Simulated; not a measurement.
**The vacancy V_Sr in SrAl2S4 (Cccm) at charge −1**

One charge state (−1) of a vacancy in SrAl2S4 (Cccm), run in a cell of 56 host atoms with 1 Sr taken out.

Program: an electronic-structure code. Level of theory: plane-wave PAW DFT, PBEsol and LDA; relaxation and single points of a defect supercell at fixed charge in a uniform background. Results are calculated unless marked as measured.

## 1. Starting point

The cell holds 55 atoms: 7 Sr, 16 Al and 32 S. Cell: a = 14.695 Å, b = 11.978 Å, c = 11.937 Å, α = 75.8°, β = 52.2°, γ = 52.0°. It derives from SrAl2S4 (space group Cccm). Nearest the centre at fractional (0.875, 0.375, 0.125): S30 at 3.07 Å, S26 at 3.07 Å, S34 at 3.07 Å, S37 at 3.07 Å, S46 at 3.11 Å, S42 at 3.11 Å, S43 at 3.11 Å, S44 at 3.11 Å. The cell carries charge −1.

The host's dielectric constants go in as inputs: (5.15, 4.65, 4.64) for the electrons alone, (9.32, 8.46, 7.92) with the ions, from a response run on this crystal (DFPT, PBEsol) at that run's own cell.

The cell's shortest repeat is 11.8 Å.

The run is spin-polarised, with the moment locked to 1 μB.

## 2. Geometry, PBEsol

Each atom starts 0.05 Å or so off its site in a random direction: a symmetric start keeps its symmetry, and would miss off-centre moves and Jahn–Teller distortions. Forces are taken at one point at (¼, ¼, ¼). The cell holds 1 electron more than the neutral one, with a uniform background that keeps it neutral on the whole. The electron count is odd, so at least one spin is unpaired; this run locks the moment at 1 μB.

The input, qm1_M1.relax/input.yaml:

```yaml
crystal:
  lattice:
    - [0.0, 10.36681709, 10.41477452]
    - [5.91708563, 0.0, 10.41477452]
    - [5.91708563, 10.36681709, 0.0]
  atoms:
    - { symbol: Sr, position: [0.375, 0.875, 0.125] }
    - { symbol: Sr, position: [0.375, 0.875, 0.625] }
    - { symbol: Sr, position: [0.875, 0.375, 0.125] }
    - { symbol: Sr, position: [0.875, 0.375, 0.625] }
    - { symbol: Sr, position: [0.125, 0.625, 0.375] }
    - { symbol: Sr, position: [0.125, 0.625, 0.875] }
    - { symbol: Sr, position: [0.625, 0.125, 0.375] }
    - { symbol: Sr, position: [0.625, 0.125, 0.875] }
    - { symbol: Al, position: [0.11860939, 0.88139061, 0.11981368] }
    - { symbol: Al, position: [0.11860939, 0.88139061, 0.61981368] }
    - { symbol: Al, position: [0.61860939, 0.38139061, 0.11981368] }
    - { symbol: Al, position: [0.61860939, 0.38139061, 0.61981368] }
    - { symbol: Al, position: [0.38139061, 0.61860939, 0.38018632] }
    - { symbol: Al, position: [0.38139061, 0.61860939, 0.88018632] }
    - { symbol: Al, position: [0.88139061, 0.11860939, 0.38018632] }
    - { symbol: Al, position: [0.88139061, 0.11860939, 0.88018632] }
    - { symbol: Al, position: [0.36981368, 0.13018632, 0.36860939] }
    - { symbol: Al, position: [0.36981368, 0.13018632, 0.86860939] }
    - { symbol: Al, position: [0.86981368, 0.63018632, 0.36860939] }
    - { symbol: Al, position: [0.86981368, 0.63018632, 0.86860939] }
    - { symbol: Al, position: [0.13018632, 0.36981368, 0.13139061] }
    - { symbol: Al, position: [0.13018632, 0.36981368, 0.63139061] }
    - { symbol: Al, position: [0.63018632, 0.86981368, 0.13139061] }
    - { symbol: Al, position: [0.63018632, 0.86981368, 0.63139061] }
    - { symbol: S, position: [0.32363615, 0.67636385, 0.09106717] }
    - { symbol: S, position: [0.32363615, 0.67636385, 0.59106717] }
    - { symbol: S, position: [0.82363615, 0.17636385, 0.09106717] }
    - { symbol: S, position: [0.82363615, 0.17636385, 0.59106717] }
    - { symbol: S, position: [0.17636385, 0.82363615, 0.40893283] }
    - { symbol: S, position: [0.17636385, 0.82363615, 0.90893283] }
    - { symbol: S, position: [0.67636385, 0.32363615, 0.40893283] }
    - { symbol: S, position: [0.67636385, 0.32363615, 0.90893283] }
    - { symbol: S, position: [0.34106717, 0.15893283, 0.07363615] }
    - { symbol: S, position: [0.34106717, 0.15893283, 0.57363615] }
    - { symbol: S, position: [0.84106717, 0.65893283, 0.07363615] }
    - { symbol: S, position: [0.84106717, 0.65893283, 0.57363615] }
    - { symbol: S, position: [0.15893283, 0.34106717, 0.42636385] }
    - { symbol: S, position: [0.15893283, 0.34106717, 0.92636385] }
    - { symbol: S, position: [0.65893283, 0.84106717, 0.42636385] }
    - { symbol: S, position: [0.65893283, 0.84106717, 0.92636385] }
    - { symbol: S, position: [0.41743096, 0.91743096, 0.33256904] }
    - { symbol: S, position: [0.41743096, 0.91743096, 0.83256904] }
    - { symbol: S, position: [0.91743096, 0.41743096, 0.33256904] }
    - { symbol: S, position: [0.91743096, 0.41743096, 0.83256904] }
    - { symbol: S, position: [0.08256904, 0.08256904, 0.16743096] }
    - { symbol: S, position: [0.08256904, 0.08256904, 0.66743096] }
    - { symbol: S, position: [0.58256904, 0.58256904, 0.16743096] }
    - { symbol: S, position: [0.58256904, 0.58256904, 0.66743096] }
    - { symbol: S, position: [0.08256904, 0.58256904, 0.16743096] }
    - { symbol: S, position: [0.08256904, 0.58256904, 0.66743096] }
    - { symbol: S, position: [0.58256904, 0.08256904, 0.16743096] }
    - { symbol: S, position: [0.58256904, 0.08256904, 0.66743096] }
    - { symbol: S, position: [0.41743096, 0.41743096, 0.33256904] }
    - { symbol: S, position: [0.41743096, 0.41743096, 0.83256904] }
    - { symbol: S, position: [0.91743096, 0.91743096, 0.33256904] }
    - { symbol: S, position: [0.91743096, 0.91743096, 0.83256904] }
  supercell: [1, 1, 1]
  defects: [{ vacancy: 2 }]
total_charge: -1
basis:
  ecutwfc: 420
  xc_grid: 2
hamiltonian:
  xc: pbesol
kpoints:
  mp_grid: { grid: [1, 1, 1], shift: [0.25, 0.25, 0.25] }
magnetization:
  spin_polarized: true
  initial_magnetization: 1
  spin_locking: { lock_magnetization: hard }
scf:
  occupations: { method: fixed }
  max_iter: 100
output:
  forces: true
  charged_corrections: { epsilon: [5.15, 4.65, 4.64], static_epsilon: [9.32, 8.46, 7.92] }
relax:
  f_tol: 0.02
  max_steps: 80
  random_displacement: { amplitude: 0.05, seed: 7222 }
checkpoint:
  write: "../qm1_M1.relax.run"
  compress: false
  write_wavefunctions: true
  write_every: 100000
```

Started as:

```bash
$ dft run input.yaml --threads 4 --pin off --max-ram 7536MiB --backend cpu --events-out ev --progress --plain --runs-dir out
```

Numbers of over 12 decimals in the logs are rounded to 6 here.

The log of the run:

```text
[... repeated set-up lines and file paths are left out, and long positions are rounded to six places ...]
Engine: dft, aarch64-unknown-linux-gnu
Pseudopotentials: kind: paw
Pseudopotential: Sr, paw, valence charge 10, recommended cutoff 420 eV (normal), Sr.paw
Pseudopotential: Al, paw, valence charge 3, recommended cutoff 420 eV (normal), Al.paw
Pseudopotential: S, paw, valence charge 6, recommended cutoff 420 eV (normal), S.paw
Functional definition: PBEsol
  exchange = pbesol_x
  correlation = pbesol_c
Crystal: 55 atoms, lattice volume = 1277.713 Å³
Basis set: ecut = 420 eV, 24919 PW (Γ), exchange–correlation on 200×162×160 points (8 copies of the dense FFT grid, shifted against one another)
Bands: 211, of which v1, the nominal top of the filled ones, is band 156 counted from 1 (155 counted from 0)
Symmetry: 1 space group operations
k-points: 1
Non-local potential: Sr, projectors of the file, l = 0: 3, l = 1: 2, l = 2: 2
Non-local potential: Al, projectors of the file, l = 0: 2, l = 1: 2, l = 2: 1
Non-local potential: S, projectors of the file, l = 0: 2, l = 1: 2, l = 2: 2
PAW form: soft (Blöchl's): semilocal exchange-correlation on the pseudo side does not see the compensation charge
PAW frozen core: Sr, regenerated for the run's functional, and the local potential with it (the file was generated under x = pbe(κ = 0.804, μ = 0.219515), c = pbe(β = 0.066725))
PAW frozen core: Al, regenerated for the run's functional, and the local potential with it (the file was generated under x = pbe(κ = 0.804, μ = 0.219515), c = pbe(β = 0.066725))
PAW frozen core: S, regenerated for the run's functional, and the local potential with it (the file was generated under x = pbe(κ = 0.804, μ = 0.219515), c = pbe(β = 0.066725))
PAW one-centre angular grid: Sr, 110 points (default); XC on 64 Gauss nodes
PAW one-centre angular grid: Al, 110 points (default); XC on 64 Gauss nodes
PAW one-centre angular grid: S, 110 points (default); XC on 64 Gauss nodes
Initial density: superposition of atomic densities (chi_scale 0.1, normalization cell, long waves kept (reshape's long-wave potential 0.25 eV rms))
Starting moments: Σ|m| = 1 μB on 55 of 55 sites
Initial wavefunctions: pseudopotential atomic-orbital guess
Functional: x = pbesol(κ = 0.804, μ = 0.123457), c = pbesol(β = 0.046)
SCF iter   1: F=—  HF=-61235.682916 eV  |F-HF|=—  |Δ(HF+E_count)|=         —  Δρ=1.84e-2 (↑1.80e-2 ↓1.84e-2)  dr2=3.23e1  dr2_m=2.49e-2  M=1.000 μB ∫|m|=1.010 μB  β_m=0.30  ethr=3.10e-3  ⟨swp⟩=8.0  Hψ=1524  notcnv=0  defer=106
preconditioner: auto → Resta (q_TF=auto, 2.156 Å⁻¹)  ε∞=4.0  [insulator: Δε(μ)=0.105 eV  Ē_g=9.574 eV  n_scr=192 (ndim 8)  ℏωp=16.6 eV  f_vac=0.010  ε∞_Penn≈4.0]
spin=Collinear: Resta preconditioning applied to the charge; magnetization (m = ρ↑ − ρ↓) channel mixes plain (no charge-response kernel on spin).
SCF iter   2: F=—  HF=-61229.865807 eV  |F-HF|=—  |Δ(HF+E_count)|=    5.82e0  Δρ=1.30e-2 (↑1.28e-2 ↓1.30e-2)  dr2=1.55e1  dr2_m=1.16e-2  M=1.000 μB ∫|m|=1.015 μB  β_m=0.63  ethr=3.10e-3  ⟨swp⟩=4.0  Hψ=768  notcnv=0  defer=106
SCF iter   3: F=—  HF=-61224.557174 eV  |F-HF|=—  |Δ(HF+E_count)|=    5.31e0  Δρ=6.01e-3 (↑2.52e-3 ↓6.01e-3)  dr2=1.95e0  dr2_m=7.61e-2  M=1.000 μB ∫|m|=1.084 μB  β_m=0.63  ethr=3.10e-3  ⟨swp⟩=4.0  Hψ=1119  notcnv=0  defer=106
SCF iter   4: F=—  HF=-61224.502884 eV  |F-HF|=—  |Δ(HF+E_count)|=   5.43e-2  Δρ=3.86e-3 (↑1.58e-3 ↓3.86e-3)  dr2=7.70e-1  dr2_m=3.02e-2  M=1.000 μB ∫|m|=1.079 μB  β_m=0.59  ethr=6.29e-4  ⟨swp⟩=3.0  Hψ=542  notcnv=0  defer=107
SCF iter   5: F=—  HF=-61224.496824 eV  |F-HF|=—  |Δ(HF+E_count)|=   6.06e-3  Δρ=4.15e-3 (↑7.90e-4 ↓4.15e-3)  dr2=8.04e-1  dr2_m=4.45e-2  M=1.000 μB ∫|m|=1.088 μB  β_m=0.48  ethr=2.48e-4  ⟨swp⟩=2.5  Hψ=410  notcnv=0  defer=107
SCF iter   6: F=—  HF=-61224.456138 eV  |F-HF|=—  |Δ(HF+E_count)|=   4.07e-2  Δρ=1.78e-3 (↑5.20e-4 ↓1.78e-3)  dr2=1.44e-1  dr2_m=7.99e-3  M=1.000 μB ∫|m|=1.068 μB  β_m=0.49  ethr=2.48e-4  ⟨swp⟩=1.5  Hψ=330  notcnv=0  defer=106
SCF iter   7: F=—  HF=-61224.458160 eV  |F-HF|=—  |Δ(HF+E_count)|=   2.02e-3  Δρ=6.54e-4 (↑3.00e-4 ↓6.54e-4)  dr2=2.54e-2  dr2_m=9.86e-4  M=1.000 μB ∫|m|=1.067 μB  β_m=0.52  ethr=4.62e-5  ⟨swp⟩=3.0  Hψ=398  notcnv=0  defer=107
SCF iter   8: F=—  HF=-61224.463004 eV  |F-HF|=—  |Δ(HF+E_count)|=   4.84e-3  Δρ=2.33e-4 (↑1.73e-4 ↓2.33e-4)  dr2=4.14e-3  dr2_m=9.51e-5  M=1.000 μB ∫|m|=1.068 μB  β_m=0.61  ethr=8.15e-6  ⟨swp⟩=3.0  Hψ=445  notcnv=0  defer=107
SCF iter   9: F=—  HF=-61224.468244 eV  |F-HF|=—  |Δ(HF+E_count)|=   5.24e-3  Δρ=1.27e-4 (↑8.27e-5 ↓1.27e-4)  dr2=1.39e-3  dr2_m=2.42e-5  M=1.000 μB ∫|m|=1.070 μB  β_m=0.63  ethr=1.33e-6  ⟨swp⟩=3.0  Hψ=631  notcnv=0  defer=107
SCF iter  10: F=—  HF=-61224.469823 eV  |F-HF|=—  |Δ(HF+E_count)|=   1.58e-3  Δρ=8.62e-5 (↑4.25e-5 ↓8.62e-5)  dr2=4.59e-4  dr2_m=1.51e-5  M=1.000 μB ∫|m|=1.070 μB  β_m=0.66  ethr=4.49e-7  ⟨swp⟩=3.0  Hψ=534  notcnv=0  defer=107
SCF iter  11: F=—  HF=-61224.470311 eV  |F-HF|=—  |Δ(HF+E_count)|=   4.87e-4  Δρ=3.05e-5 (↑1.78e-5 ↓3.05e-5)  dr2=6.75e-5  dr2_m=1.79e-6  M=1.000 μB ∫|m|=1.070 μB  β_m=0.73  ethr=1.48e-7  ⟨swp⟩=2.0  Hψ=519  notcnv=0  defer=107
SCF iter  12: F=—  HF=-61224.470418 eV  |F-HF|=—  |Δ(HF+E_count)|=   1.07e-4  Δρ=2.83e-5 (↑8.27e-6 ↓2.83e-5)  dr2=3.87e-5  dr2_m=1.98e-6  M=1.000 μB ∫|m|=1.070 μB  β_m=0.66  ethr=2.17e-8  ⟨swp⟩=2.0  Hψ=614  notcnv=0  defer=107
SCF iter  13: F=—  HF=-61224.470428 eV  |F-HF|=—  |Δ(HF+E_count)|=   1.04e-5  Δρ=1.20e-5 (↑4.59e-6 ↓1.20e-5)  dr2=6.36e-6  dr2_m=3.50e-7  M=1.000 μB ∫|m|=1.070 μB  β_m=0.72  ethr=3.22e-9  ⟨swp⟩=2.0  Hψ=1210  notcnv=0
SCF iter  14: F=—  HF=-61224.470430 eV  |F-HF|=—  |Δ(HF+E_count)|=   1.83e-6  Δρ=1.34e-5 (↑2.31e-6 ↓1.34e-5)  dr2=7.83e-6  dr2_m=4.76e-7  M=1.000 μB ∫|m|=1.070 μB  β_m=0.57  ethr=2.05e-9  ⟨swp⟩=3.0  Hψ=942  notcnv=0
SCF iter  15: F=—  HF=-61224.470430 eV  |F-HF|=—  |Δ(HF+E_count)|=   9.79e-8  Δρ=4.86e-6 (↑1.32e-6 ↓4.86e-6)  dr2=1.13e-6  dr2_m=5.82e-8  M=1.000 μB ∫|m|=1.070 μB  β_m=0.64  ethr=2.05e-9  ⟨swp⟩=3.0  Hψ=704  notcnv=0
SCF iter  16: F=—  HF=-61224.470430 eV  |F-HF|=—  |Δ(HF+E_count)|=   1.12e-7  Δρ=3.90e-6 (↑5.98e-7 ↓3.90e-6)  dr2=6.90e-7  dr2_m=4.06e-8  M=1.000 μB ∫|m|=1.070 μB  β_m=0.50  ethr=3.64e-10  ⟨swp⟩=3.0  Hψ=774  notcnv=0
SCF iter  17: F=-61224.470430 eV  HF=-61224.470430 eV  |F-HF|=1.23e-8  |Δ(HF+E_count)|=   7.11e-9  Δρ=7.72e-7 (↑2.92e-7 ↓7.72e-7)  dr2=2.73e-8  dr2_m=1.38e-9  M=1.000 μB ∫|m|=1.070 μB  ethr=2.22e-10  ⟨swp⟩=2.0  Hψ=550  notcnv=0
SCF 1 converged in 17 iterations: F = -61224.470430 eV  dr2 = 2.73e-8
[...]
SCF iter   1: F=—  HF=-61225.399645 eV  |F-HF|=—  |Δ(HF+E_count)|=         —  Δρ=5.08e-4 (↑4.09e-4 ↓5.08e-4)  dr2=1.06e-2  dr2_m=2.89e-4  M=1.000 μB ∫|m|=1.078 μB  β_m=0.30  ethr=5.21e-5  ⟨swp⟩=6.0  Hψ=805  notcnv=0  defer=107
SCF iter   2: F=—  HF=-61225.398911 eV  |F-HF|=—  |Δ(HF+E_count)|=   7.34e-4  Δρ=3.58e-4 (↑2.93e-4 ↓3.58e-4)  dr2=5.36e-3  dr2_m=1.24e-4  M=1.000 μB ∫|m|=1.077 μB  β_m=0.40  ethr=3.42e-6  ⟨swp⟩=1.0  Hψ=438  notcnv=0  defer=107
SCF iter   3: F=—  HF=-61225.398659 eV  |F-HF|=—  |Δ(HF+E_count)|=   2.52e-4  Δρ=3.73e-4 (↑1.92e-4 ↓3.73e-4)  dr2=5.66e-3  dr2_m=2.91e-4  M=1.000 μB ∫|m|=1.078 μB  β_m=0.42  ethr=1.72e-6  ⟨swp⟩=2.0  Hψ=337  notcnv=0  defer=107
SCF iter   4: F=—  HF=-61225.398280 eV  |F-HF|=—  |Δ(HF+E_count)|=   3.79e-4  Δρ=7.18e-5 (↑5.89e-5 ↓7.18e-5)  dr2=2.32e-4  dr2_m=5.19e-6  M=1.000 μB ∫|m|=1.077 μB  β_m=0.45  ethr=1.72e-6  ⟨swp⟩=1.0  Hψ=324  notcnv=0  defer=98
SCF iter   5: F=—  HF=-61225.398293 eV  |F-HF|=—  |Δ(HF+E_count)|=   1.24e-5  Δρ=2.68e-5 (↑1.99e-5 ↓2.68e-5)  dr2=3.49e-5  dr2_m=1.11e-6  M=1.000 μB ∫|m|=1.077 μB  β_m=0.58  ethr=7.45e-8  ⟨swp⟩=2.0  Hψ=619  notcnv=0  defer=98
SCF iter   6: F=—  HF=-61225.399313 eV  |F-HF|=—  |Δ(HF+E_count)|=   1.02e-3  Δρ=1.27e-5 (↑6.73e-6 ↓1.27e-5)  dr2=8.99e-6  dr2_m=3.15e-7  M=1.000 μB ∫|m|=1.077 μB  β_m=0.56  ethr=1.12e-8  ⟨swp⟩=2.0  Hψ=619  notcnv=0  defer=98
SCF iter   7: F=—  HF=-61225.399313 eV  |F-HF|=—  |Δ(HF+E_count)|=   2.74e-7  Δρ=5.57e-6 (↑3.18e-6 ↓5.57e-6)  dr2=1.49e-6  dr2_m=6.14e-8  M=1.000 μB ∫|m|=1.077 μB  β_m=0.62  ethr=2.89e-9  ⟨swp⟩=3.0  Hψ=609  notcnv=0  defer=98
SCF iter   8: F=—  HF=-61225.399314 eV  |F-HF|=—  |Δ(HF+E_count)|=   2.29e-7  Δρ=2.03e-6 (↑1.43e-6 ↓2.03e-6)  dr2=1.95e-7  dr2_m=8.33e-9  M=1.000 μB ∫|m|=1.077 μB  β_m=0.75  ethr=4.79e-10  ⟨swp⟩=2.0  Hψ=446  notcnv=0  defer=98
SCF iter   9: F=—  HF=-61225.399314 eV  |F-HF|=—  |Δ(HF+E_count)|=   1.26e-7  Δρ=1.37e-6 (↑4.62e-7 ↓1.37e-6)  dr2=1.01e-7  dr2_m=4.30e-9  M=1.000 μB ∫|m|=1.077 μB  β_m=0.69  ethr=3.22e-11  ⟨swp⟩=3.5  Hψ=1057  notcnv=0
iter 10 did not close the SCF: its close was put off for a magnetic moment that had not settled (scf_convergence_deferred on its scf_iter line)
SCF iter  10: F=-61225.399314 eV  HF=-61225.399314 eV  |F-HF|=2.26e-9  |Δ(HF+E_count)|=   6.22e-9  Δρ=4.23e-7 (↑2.16e-7 ↓4.23e-7)  dr2=1.14e-8  dr2_m=3.14e-10  M=1.000 μB ∫|m|=1.077 μB  β_m=0.71  ethr=3.22e-11  ⟨swp⟩=3.0  Hψ=1036  notcnv=0
SCF iter  11: F=-61225.399314 eV  HF=-61225.399314 eV  |F-HF|=5.53e-10  |Δ(HF+E_count)|=   3.91e-9  Δρ=2.47e-7 (↑9.79e-8 ↓2.47e-7)  dr2=3.30e-9  dr2_m=1.42e-10  M=1.000 μB ∫|m|=1.077 μB  ethr=3.67e-12  ⟨swp⟩=2.0  Hψ=1033  notcnv=0
SCF 5 converged in 11 iterations: F = -61225.399314 eV  dr2 = 3.30e-9
relax step   5: F+E_penalty+E_count = -61225.39931379 eV  Δ(F+E_penalty+E_count) = -6.197e-3 eV  max|allowed force component| = 1.830e-2 eV/Å  Δτ_max = 0.0231 Å  (11 SCF iters, accepted)
NSCF: frozen V_eff on 1 k-points
the band table was solved once a step of the walk had ended and its energy, with any forces and stress, was formed, with the checks that follow a solve (2386 applications of the Hamiltonian). They found nothing against the state; [...]
SCF converged after 11 iterations
Stability checked in part: among states of this total moment the steps that led to this state did not find it unstable. No probe was made; neither looks for a lower state of another moment (fixed_total_moment; see scf.lower_state_search)
Magnetization: 1.0000 μB (156.0000 up, 155.0000 down)
Absolute magnetization: 1.0763 μB (∫|ρ↑−ρ↓|, with the PAW one-centre terms)
Spin contamination: 0.0005 ħ² per cell (⟨S²⟩ above its minimum at these occupations)
Per-site moments (μB) at R_I (Å): [(0.00116239, 1.258576), (0.00041149, 1.269511), (0.00125321, 1.256497), [... 52 left out ...]
Free energy (F): -61225.399314 eV
Harris-Foulkes:  -61225.399314 eV  (|F-HF|=5.53e-10)
Internal energy: -61225.399314 eV  (E = F + TS)
E sigma→0 (E₀):  -61225.399314 eV
Fermi energy:    4.102917 (↑ 4.061219, ↓ 4.102917) eV
--- Per-component energies (eV) ---
  E_band       = -973.860840
  E_kinetic    = 5545.037309
  E_local      = -10127.260538  (includes V_loc(G=0)·N_el)
  E_nonlocal   = 2501.952862
  E_hartree    = 3022.236617
  E_xc         = -4934.311293
  E_vxc        = -4427.040142  (∫ρ·V_xc dr)
  E_paw        = -44483.452053  (= ΣΔE_a)
  E_vpaw       = -511.023161  (= ΣTr[D̂ρ^β])
  E_aug_tail   = 0.000001  (compensation charges beyond the density's cutoff)
  E_ewald      = -12752.831253
  E_core_change = 3.229034  (= ΣΔE_core)
  E_smearing   = -0.000000  (= −TS)
  E_closure    = 0.000000  (closes the sum)
  E_deformation_potential = -11.866847  (in the stress; not in F)
  Σ components = -61225.399314   (vs F -61225.399314, Δ=0.00e0)
--- Forces (eV/Å), atoms counted from 1 ---
  atom   1  Sr     0.00090971    -0.00286667    -0.00120943
  atom   2  Sr    -0.00501450     0.00211436     0.00671819
  [... 7 atoms left out ...]
  atom  10  Al    -0.00059716    -0.00822865     0.00175009
  [... 9 atoms left out ...]
  atom  20  Al    -0.00173522    -0.00243624     0.00872940
  [... 5 atoms left out ...]
  atom  26  S     -0.00349882    -0.00073265    -0.00015600
  [... 3 atoms left out ...]
  atom  30  S     -0.00032263     0.00730974     0.00310958
  [... 3 atoms left out ...]
  atom  34  S     -0.00394281     0.00163303    -0.00399868
  [... 2 atoms left out ...]
  atom  37  S      0.00287418     0.00625680    -0.00467003
  [... 4 atoms left out ...]
  atom  42  S     -0.00441696    -0.00190296    -0.01132348
  atom  43  S      0.00881139     0.00532942     0.00098116
  atom  44  S      0.00477120     0.00247909     0.01131674
  [... 1 atom left out ...]
  atom  46  S     -0.01384043    -0.00397994     0.00597537
  [... 9 atoms left out ...]
  max |Σ_I F_I| component: 1.78e-6 eV/Å
--- Charged-cell corrections in eV (Makov–Payne, q = -1.000 e, ε = [9.320, 8.460, 7.920]) ---
  F (periodic)     = -61225.399314  (uncorrected; the corrections below are reported, never added to it)
  E_corr1          = +0.223219  (monopole, q²α_M/2ε̄L, of the cell on which ε is isotropic)
  F Makov-Payne    = -61225.176095  (F + E_corr1; no measured alignment; for a localised charge, not one spread in a band: unchecked)
  no potential alignment in this run, which stands beside a crystal: run the host's input off dft write-host-input, and read the two finished runs by dft place-levels (neither reads a slab, a wire or a sheet, whose cell leaves a vacuum)
--- Band table (eV) ---
  k-point 0 ↑: bands = ["-29.5737", "-29.5626", "-29.5562", "-29.4485", [... 203 left out ...] "10.3619", "10.4105", "10.4442", "10.4612"]
  k-point 0 ↓: bands = ["-29.5736", "-29.5626", "-29.5561", "-29.4477", [... 203 left out ...] "10.3703", "10.4172", "10.4539", "10.4683"]
--- Relaxed structure (5 steps of the walk, 5 accepted, 0 SCFs on fresh bases) ---
  F+E_penalty+E_count = -61225.39931379 eV   max|allowed force component| = 1.830e-2 eV/Å
  atoms:
    - { symbol: Sr, position: [0.375320, 0.874860, 0.124900] }
    - { symbol: Sr, position: [0.374551, 0.875201, 0.625540] }
    [... 7 atoms left out ...]
    - { symbol: Al, position: [0.625972, 0.382071, 0.119579] }
    [... 9 atoms left out ...]
    - { symbol: Al, position: [0.123960, 0.368908, 0.130278] }
    [... 5 atoms left out ...]
    - { symbol: S, position: [0.824544, 0.171301, 0.092436] }
    [... 3 atoms left out ...]
    - { symbol: S, position: [0.671080, 0.325981, 0.411386] }
    [... 3 atoms left out ...]
    - { symbol: S, position: [0.841989, 0.660221, 0.075917] }
    [... 2 atoms left out ...]
    - { symbol: S, position: [0.160068, 0.341283, 0.922300] }
    [... 4 atoms left out ...]
    - { symbol: S, position: [0.916755, 0.416034, 0.339121] }
    - { symbol: S, position: [0.915647, 0.416114, 0.829636] }
    - { symbol: S, position: [0.088762, 0.078424, 0.165393] }
    [... 1 atom left out ...]
    - { symbol: S, position: [0.579280, 0.589000, 0.166842] }
    [... 9 atoms left out ...]
```

The job ended after 2.7 min (4 threads of Arm Neoverse V1, shared host; peak memory 3 GiB; 11 min of CPU time).

Step by step:

| step | energy less that of the first step (eV) | largest force component (eV/Å) |
| --- | --- | --- |
| 1 | 0.0000 | 1.2754 |
| 2 | -0.7463 | 0.5441 |
| 3 | -0.9226 | 0.0696 |
| 4 | -0.9227 | 0.0769 |
| 5 | -0.9289 | 0.0183 |

The atoms that moved most (Å, from the sites as typed, ahead of the random displacement, the mean shift of all atoms taken out):

| atom | dx | dy | dz | length |
| --- | --- | --- | --- | --- |
| Al14 | 0.005 | -0.081 | 0.078 | 0.113 |
| Al10 | 0.001 | 0.072 | 0.086 | 0.112 |
| Al19 | 0.007 | 0.076 | -0.079 | 0.110 |
| Al20 | -0.013 | -0.078 | -0.072 | 0.107 |
| S42 | 0.029 | 0.059 | -0.019 | 0.069 |
| S43 | -0.026 | -0.051 | -0.030 | 0.065 |
| S46 | 0.033 | -0.042 | 0.035 | 0.064 |
| S44 | -0.038 | 0.041 | 0.024 | 0.061 |

The largest force component ends at 0.0183 eV/Å, within the tolerance of 0.02 eV/Å. The energy fell by 0.93 eV, counted from the randomly displaced start.

Neighbours of the ideal centre at the end:

| atom | distance (Å) |
| --- | --- |
| S37 | 3.088 |
| S34 | 3.095 |
| S30 | 3.105 |
| S26 | 3.115 |
| S46 | 3.153 |
| S43 | 3.156 |
| S44 | 3.160 |
| S42 | 3.172 |

(Continued in part 2 of 2.)

[Logs are printed without paths, hosts, clocks, repeated set-up lines and the standing remarks that a program may print on its own settings, such as how far it seeks lower states.]

[Hosts, paths, dates, database ids (printed as entryN), source tags and the programs' standing remarks are cut or masked in the printed files.]

[A defect's name tells the site on which it was built; relaxed atoms can leave that site.]

[For some hosts the program warned that the k-mesh of the response run may be too coarse for force constants and the static dielectric constant; such warnings are not shown here.]
